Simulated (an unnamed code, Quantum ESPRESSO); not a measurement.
# Be2C (Fm-3m): modes at Γ and the response to a field, part 2 of 3

Aim: the zone-centre modes of Be2C (Fm-3m).

Quantum ESPRESSO 7.5; DFT PBE, scalar-relativistic, plane waves, PseudoDojo norm-conserving pseudopotentials.

So far. Step 2 (A first look): A gap of 1.2 eV opens on this mesh, so the crystal is taken as an insulator; the start stands at -0.83 GPa. Step 4 (Self-consistent run for the response): The cell stands at -0.062 GPa, close enough for phonons. The relaxed cell has a = 4.325 Å (conventional setting).

The database entry behind the starting cell differs from later determinations by our own check (0.1 to 0.3 % short, probably kX units), so it need not match the best structure at ambient conditions.

**5. Linear response at Γ**

At q = 0 one unit cell holds all displacements; symmetry groups them into irreducible representations that are solved one by one. The response to a field gives ε∞ and the Born charges, which polar modes need.

ph.in reads:

```
phonons
&INPUTPH
  prefix = 'x'
  outdir = './tmp'
  fildyn = 'g.dyn'
  tr2_ph = 1.0d-18
  epsil  = .true.
/
0.000000000 0.000000000 0.000000000
```

On the command line:

```sh
$ OMP_NUM_THREADS=1 mpirun -n 4 ph.x -nk 4 -in ph.in > ph.out
```

The program printed:

```text
[banners, grids, parts of the stress and lines that vanish by symmetry left out]
[banner, memory and clock lines left out]
Program PHONON v.7.5

     ./tmp/x.save/

     IMPORTANT: XC functional enforced from input :
     Exchange-correlation= PBE
                           (   1   4   3   4   0   0   0)
     Any further DFT definition will be discarded
     Please, verify this is what you really want

     G-vector sticks info

     Reading collected, re-writing distributed wavefunctions in ./tmp/

     Number and degeneracy of irreps per q-point
       N         xq(1)         xq(2)         xq(3)   N irreps
       1   0.000000000   0.000000000   0.000000000       3
        3   3   3

     Calculation of q =    0.0000000   0.0000000   0.0000000

     phonons

     bravais-lattice index     =            2
     lattice parameter (alat)  =       8.1722  a.u.
     unit-cell volume          =     136.4439 (a.u.)^3
     number of atoms/cell      =            3
     number of atomic types    =            2
     kinetic-energy cut-off    =      76.0000  Ry
     charge density cut-off    =     304.0000  Ry
     convergence threshold     =      1.0E-18
     beta                      =       0.7000
     number of iterations used =            4
     Exchange-correlation= PBE
                           (   1   4   3   4   0   0   0)

     celldm(1)=    8.17218  celldm(2)=    0.00000  celldm(3)=    0.00000
     celldm(4)=    0.00000  celldm(5)=    0.00000  celldm(6)=    0.00000

     crystal axes: (cart. coord. in units of alat)
               a(1) = ( -0.5000  0.0000  0.5000 )
               a(2) = (  0.0000  0.5000  0.5000 )
               a(3) = ( -0.5000  0.5000  0.0000 )

     reciprocal axes: (cart. coord. in units 2 pi/alat)
               b(1) = ( -1.0000 -1.0000  1.0000 )
               b(2) = (  1.0000  1.0000  1.0000 )
               b(3) = ( -1.0000  1.0000 -1.0000 )

     Atoms inside the unit cell:

     Cartesian axes

     site n.  atom      mass           positions (alat units)
        1  Be      9.0122   tau(    1) = (   -0.75000    0.75000    0.75000  )
        2  Be      9.0122   tau(    2) = (   -0.25000    0.25000    0.25000  )
        3  C      12.0110   tau(    3) = (    0.00000    0.00000    0.00000  )

     Computing dynamical matrix for
                    q = (   0.0000000   0.0000000   0.0000000 )

     49 Sym.Ops. (with q -> -q+G )

     G cutoff =  514.2685  (  12051 G-vectors)     FFT grid: ( 36, 36, 36)
     number of k points=    72
                       cart. coord. in units 2pi/alat
        k(    1) = (   0.0000000   0.0000000   0.0000000), wk =   0.0011574
        k(    2) = (  -0.0833333   0.0833333  -0.0833333), wk =   0.0092593
        k(    3) = (  -0.1666667   0.1666667  -0.1666667), wk =   0.0092593
        [... further k-points left out ...]

     PseudoPot. # 1 for Be read from file:
     ./pseudo/Be.upf
     Pseudo is Norm-conserving, Zval =  4.0
     Using radial grid of 1358 points,  4 beta functions with:
                l(1) =   0
                l(2) =   0
                l(3) =   1
                l(4) =   1

     PseudoPot. # 2 for C  read from file:
     ./pseudo/C.upf
     Pseudo is Norm-conserving + core correction, Zval =  4.0
     Using radial grid of 1248 points,  4 beta functions with:
                l(1) =   0
                l(2) =   0
                l(3) =   1
                l(4) =   1

     Mode symmetry, O_h (m-3m)  point group:

     Electric field:
     Dielectric constant
     Born effective charges as d Force / d E

     Atomic displacements:
     There are    3 irreducible representations

     Representation     1      3 modes -  To be done

     Representation     2      3 modes -  To be done

     Representation     3      3 modes -  To be done

     Alpha used in Ewald sum =   2.8000

     Electric Fields Calculation

      thresh= 1.000E-02 alpha_mix =  0.700 |ddv_scf|^2 =  4.308E-08

      thresh= 2.076E-05 alpha_mix =  0.700 |ddv_scf|^2 =  7.764E-10

      thresh= 2.786E-06 alpha_mix =  0.700 |ddv_scf|^2 =  6.499E-11

      thresh= 8.061E-07 alpha_mix =  0.700 |ddv_scf|^2 =  3.033E-13

      thresh= 5.507E-08 alpha_mix =  0.700 |ddv_scf|^2 =  1.069E-15

      thresh= 3.270E-09 alpha_mix =  0.700 |ddv_scf|^2 =  1.300E-17

      thresh= 3.606E-10 alpha_mix =  0.700 |ddv_scf|^2 =  4.793E-19

     End of electric fields calculation

          Dielectric constant in cartesian axis

          (       6.945808756      -0.000000000      -0.000000000 )
          (      -0.000000000       6.945808756      -0.000000000 )
          (      -0.000000000      -0.000000000       6.945808756 )

          Effective charges (d Force / dE) in cartesian axis without acoustic sum rule applied (asr)

           atom    1  Be    Mean Z*:        1.54056
      Ex  (        1.54056        0.00000       -0.00000 )
      Ey  (       -0.00000        1.54056       -0.00000 )
      Ez  (       -0.00000       -0.00000        1.54056 )
           atom    2  Be    Mean Z*:        1.54056
      Ex  (        1.54056        0.00000       -0.00000 )
      Ey  (        0.00000        1.54056       -0.00000 )
      Ez  (        0.00000        0.00000        1.54056 )
           atom    3  C     Mean Z*:       -3.07863
      Ex  (       -3.07863        0.00000       -0.00000 )
      Ey  (        0.00000       -3.07863        0.00000 )
      Ez  (       -0.00000        0.00000       -3.07863 )

          Effective charges Sum: Mean:        0.00248
              0.00248        0.00000       -0.00000
              0.00000        0.00248        0.00000
             -0.00000        0.00000        0.00248

          Effective charges (d Force / dE) in cartesian axis with asr applied:
           atom    1  Be    Mean Z*:        1.53973
      E*x (        1.53973       -0.00000        0.00000 )
      E*y (       -0.00000        1.53973       -0.00000 )
      E*z (        0.00000       -0.00000        1.53973 )
           atom    2  Be    Mean Z*:        1.53973
      E*x (        1.53973       -0.00000        0.00000 )
      E*y (        0.00000        1.53973       -0.00000 )
      E*z (        0.00000       -0.00000        1.53973 )
           atom    3  C     Mean Z*:       -3.07946
      E*x (       -3.07946        0.00000       -0.00000 )
      E*y (        0.00000       -3.07946        0.00000 )
      E*z (       -0.00000        0.00000       -3.07946 )

     Representation #   1 modes #   1   2   3

     Self-consistent Calculation

      thresh= 1.000E-02 alpha_mix =  0.700 |ddv_scf|^2 =  4.951E-07

      thresh= 7.037E-05 alpha_mix =  0.700 |ddv_scf|^2 =  7.187E-09

      thresh= 8.478E-06 alpha_mix =  0.700 |ddv_scf|^2 =  3.546E-10

      thresh= 1.883E-06 alpha_mix =  0.700 |ddv_scf|^2 =  9.748E-13

      thresh= 9.873E-08 alpha_mix =  0.700 |ddv_scf|^2 =  7.574E-16

      thresh= 2.752E-09 alpha_mix =  0.700 |ddv_scf|^2 =  4.895E-17

      thresh= 6.997E-10 alpha_mix =  0.700 |ddv_scf|^2 =  4.279E-20

     End of self-consistent calculation

     Convergence has been achieved

     Representation #   2 modes #   4   5   6

     Self-consistent Calculation

[...]
End of self-consistent calculation

     Convergence has been achieved

     Representation #   3 modes #   7   8   9

     Self-consistent Calculation

[...]
thresh= 5.188E-05 alpha_mix =  0.700 |ddv_scf|^2 =  9.608E-09

      thresh= 9.802E-06 alpha_mix =  0.700 |ddv_scf|^2 =  3.001E-10

      thresh= 1.732E-06 alpha_mix =  0.700 |ddv_scf|^2 =  1.343E-11

      thresh= 3.665E-07 alpha_mix =  0.700 |ddv_scf|^2 =  3.031E-14

      thresh= 1.741E-08 alpha_mix =  0.700 |ddv_scf|^2 =  8.908E-17

      thresh= 9.438E-10 alpha_mix =  0.700 |ddv_scf|^2 =  7.708E-18

      thresh= 2.776E-10 alpha_mix =  0.700 |ddv_scf|^2 =  1.596E-20

     End of self-consistent calculation

     Convergence has been achieved

     Number of q in the star =    1
     List of q in the star:
          1   0.000000000   0.000000000   0.000000000

          Dielectric constant in cartesian axis

          (       6.945808756      -0.000000000      -0.000000000 )
          (      -0.000000000       6.945808756      -0.000000000 )
          (      -0.000000000      -0.000000000       6.945808756 )

          Effective charges (d Force / dE) in cartesian axis without acoustic sum rule applied (asr)

           atom    1  Be    Mean Z*:        1.54056
      Ex  (        1.54056        0.00000       -0.00000 )
      Ey  (       -0.00000        1.54056       -0.00000 )
      Ez  (       -0.00000       -0.00000        1.54056 )
           atom    2  Be    Mean Z*:        1.54056
      Ex  (        1.54056        0.00000       -0.00000 )
      Ey  (        0.00000        1.54056       -0.00000 )
      Ez  (        0.00000        0.00000        1.54056 )
           atom    3  C     Mean Z*:       -3.07863
      Ex  (       -3.07863        0.00000       -0.00000 )
      Ey  (        0.00000       -3.07863        0.00000 )
      Ez  (       -0.00000        0.00000       -3.07863 )

          Effective charges Sum: Mean:        0.00248
              0.00248        0.00000       -0.00000
              0.00000        0.00248        0.00000
             -0.00000        0.00000        0.00248

          Effective charges (d Force / dE) in cartesian axis with asr applied:
           atom    1  Be    Mean Z*:        1.53973
      E*x (        1.53973       -0.00000        0.00000 )
      E*y (       -0.00000        1.53973       -0.00000 )
      E*z (        0.00000       -0.00000        1.53973 )
           atom    2  Be    Mean Z*:        1.53973
      E*x (        1.53973       -0.00000        0.00000 )
      E*y (        0.00000        1.53973       -0.00000 )
      E*z (        0.00000       -0.00000        1.53973 )
           atom    3  C     Mean Z*:       -3.07946
      E*x (       -3.07946        0.00000       -0.00000 )
      E*y (        0.00000       -3.07946        0.00000 )
      E*z (       -0.00000        0.00000       -3.07946 )

     Diagonalizing the dynamical matrix

     q = (    0.000000000   0.000000000   0.000000000 )

 **************************************************************************
     freq (    1) =       0.898907 [THz] =      29.984303 [cm-1]
     freq (    2) =       0.898907 [THz] =      29.984303 [cm-1]
     freq (    3) =       0.898907 [THz] =      29.984303 [cm-1]
     freq (    4) =      19.298101 [THz] =     643.715344 [cm-1]
     freq (    5) =      19.298101 [THz] =     643.715344 [cm-1]
     freq (    6) =      19.298101 [THz] =     643.715344 [cm-1]
     freq (    7) =      21.121570 [THz] =     704.539741 [cm-1]
     freq (    8) =      21.121570 [THz] =     704.539741 [cm-1]
     freq (    9) =      21.121570 [THz] =     704.539741 [cm-1]
 **************************************************************************

     Mode symmetry, O_h (m-3m)  point group:

     freq (   1-   3) =         30.0  [cm-1]   --> T_1u G_15  G_4- I
     freq (   4-   6) =        643.7  [cm-1]   --> T_1u G_15  G_4- I
     freq (   7-   9) =        704.5  [cm-1]   --> T_2g G_25' G_5+ R
```

This step gave:

```yaml
miss_of_the_charge_sum_rule: 0.002490 e
largest_acoustic_frequency_at_the_zone_centre_before_the_sum_rule: 29.98 cm⁻¹
highest_optical_zone_centre_mode_no_lo_to_term: 704.5 cm⁻¹
lowest_optical_zone_centre_mode: 643.7 cm⁻¹
mean_high_frequency_dielectric_constant: 6.946
largest_born_charge_in_size_third_of_the_trace: 3.079 e
```

Born charge (rows field, columns displacement), before the sum rule (e), principal values of the symmetric part by kind of site:

| atom | atoms with these values | low | middle | high | mean |
| --- | --- | --- | --- | --- | --- |
| Be1 | 2 | 1.54 | 1.54 | 1.54 | 1.54 |
| C3 | 1 | -3.08 | -3.08 | -3.08 | -3.08 |

In full for Be1:

```
1.54 0.00 0.00
0.00 1.54 0.00
0.00 0.00 1.54
```

High-frequency dielectric tensor:

```
6.95 0.00 0.00
0.00 6.95 0.00
0.00 0.00 6.95
```

The acoustic modes at Γ come out as far as 30.0 cm⁻¹ from zero, where they should vanish, a sizeable error of basis and grid; the Born charges miss their sum rule by 0.0025 e, which is good.

**6. Modes with the sum rule**

A rigid shift of the crystal must cost nothing, but grids and finite bases break this; the acoustic sum rule is imposed before the matrix is diagonalised again. With Born charges the intensities follow, and the static dielectric tensor.

dynmat.in reads:

```
&INPUT
  fildyn = 'g.dyn'
  asr    = 'simple'
  fileig = 'dynmat.eig'
  lperm  = .true.
/
```

On the command line:

```sh
$ dynmat.x -in dynmat.in > dynmat.out
```

The program printed:

```text
[banner, memory and clock lines left out]
Program DYNMAT v.7.5

     Reading Dynamical Matrix from file g.dyn
     ...Force constants read
     ...epsilon and Z* read
     A direction for q was not specified:TO-LO splitting will be absent

     Polarizability (A^3 units)
     multiply by 0.335353 for Clausius-Mossotti correction
         9.566622   -0.000000   -0.000000
        -0.000000    9.566622   -0.000000
        -0.000000   -0.000000    9.566622

     IR activities are in (D/A)^2/amu units

# mode   [cm-1]    [THz]      IR
    1     -0.00   -0.0000    0.0000
    2     -0.00   -0.0000    0.0000
    3     -0.00   -0.0000    0.0000
    4    643.16   19.2816   30.3536
    5    643.16   19.2816   30.3536
    6    643.16   19.2816   30.3536
    7    703.63   21.0943    0.0000
    8    703.63   21.0943    0.0000
    9    703.63   21.0943    0.0000

Electronic dielectric permittivity tensor (relative, adimensional)
         6.945809   -0.000000   -0.000000
        -0.000000    6.945809   -0.000000
        -0.000000   -0.000000    6.945809

 ... with zone-center polar mode contributions
        14.686183    0.000000    0.000000
         0.000000   14.686183   -0.000000
         0.000000   -0.000000   14.686183

[end of the log left out, with the tail of the file of modes that dynmat.x writes under the same name]
```

This step gave:

| Item | Value |
| --- | --- |
| highest optical zone-centre mode (no LO-TO term) | 703.6 cm⁻¹ |
| lowest optical zone-centre mode | 643.2 cm⁻¹ |
| mean static dielectric constant | 14.69 |

Unit eigenvectors of the mass-weighted matrix after the sum rule; no LO-TO term. Modes at Γ, with each element's share of the kinetic energy:

| mode | frequency (cm⁻¹) | symmetry | Be % | C % |
| --- | --- | --- | --- | --- |
| 1 | 0.0 | acoustic | 60 | 40 |
| 2 | 0.0 | acoustic | 60 | 40 |
| 3 | 0.0 | acoustic | 60 | 40 |
| 4 | 643.2 | T1u | 40 | 60 |
| 5 | 643.2 | T1u | 40 | 60 |
| 6 | 643.2 | T1u | 40 | 60 |
| 7 | 703.6 | T2g | 100 | 0 |
| 8 | 703.6 | T2g | 100 | 0 |
| 9 | 703.6 | T2g | 100 | 0 |

Displacements in mode 5 (643.2 cm⁻¹), the largest set to 1:
```
Be1  0.00  0.00 -0.67
Be2  0.00  0.00 -0.67
C3   0.00  0.00  1.00
```

Displacements in mode 7 (703.6 cm⁻¹), the largest set to 1:
```
Be1  0.00 -0.18  1.00
Be2  0.00  0.18 -1.00
C3   0.00  0.00  0.00
```

Degenerate modes summed, no LO-TO term. Infrared lines, with heights relative to the strongest:

| position (cm⁻¹) | lines merged | label | IR intensity, relative |
| --- | --- | --- | --- |
| 643 | 3 | T1u | 100 |
| 704 | 3 | T2g | 0.0 |

Static dielectric tensor (ions relaxed, fixed cell):

```
14.69  0.00  0.00
 0.00 14.69  0.00
 0.00  0.00 14.69
```

The rule also moves an optical mode by 0.9 cm⁻¹.

**7. The LO-TO splitting (1 0 0)**

A longitudinal polar mode sets up a macroscopic field that stiffens it; the term hangs on the direction from which q goes to zero.

dynmat.in reads:

```
&INPUT
  fildyn = 'g.dyn'
  asr    = 'simple'
  fileig = 'dynmat.eig'
  q(1)   = 1.0
  q(2)   = 0.0
  q(3)   = 0.0
/
```

On the command line:

```sh
$ dynmat.x -in dynmat.in > dynmat.out
```

The program printed:

```text
[banner, memory and clock lines left out]
Program DYNMAT v.7.5

     Reading Dynamical Matrix from file g.dyn
     ...Force constants read
     ...epsilon and Z* read

     Polarizability (A^3 units)
     multiply by 0.335353 for Clausius-Mossotti correction
         9.566622   -0.000000   -0.000000
        -0.000000    9.566622   -0.000000
        -0.000000   -0.000000    9.566622

     IR activities are in (D/A)^2/amu units

# mode   [cm-1]    [THz]      IR
    1     -0.00   -0.0000    0.0000
    2     -0.00   -0.0000    0.0000
    3      0.00    0.0000    0.0000
    4    643.16   19.2816   30.3536
    5    643.16   19.2816   30.3536
    6    703.63   21.0943    0.0000
    7    703.63   21.0943    0.0000
    8    703.63   21.0943    0.0000
    9    935.22   28.0373   30.3536

[end of the log left out, with the tail of the file of modes that dynmat.x writes under the same name]
```

Read from the output:

* highest mode moved by the LO-TO term: 935.2 cm⁻¹

Zone-centre frequencies as printed; negative means imaginary. Modes:

| mode | frequency (cm⁻¹) |
| --- | --- |
| 1 | 0 |
| 2 | 0 |
| 3 | 0 |
| 4 | 643.2 |
| 5 | 643.2 |
| 6 | 703.6 |
| 7 | 703.6 |
| 8 | 703.6 |
| 9 | 935.2 |

The field moves one mode, from 643 to 935 cm⁻¹; the others stay.

(Part 2 of 3 ends here.)

[Host names and launcher messages were left out of these logs when they were recorded.]

[Logs are printed without paths, hosts, clocks, repeated set-up lines and the standing remarks that a program may print on its own settings, such as how far it seeks lower states.]

[Hosts, paths, dates, database ids (printed as entryN), source tags and the programs' standing remarks are cut or masked in the printed files.]
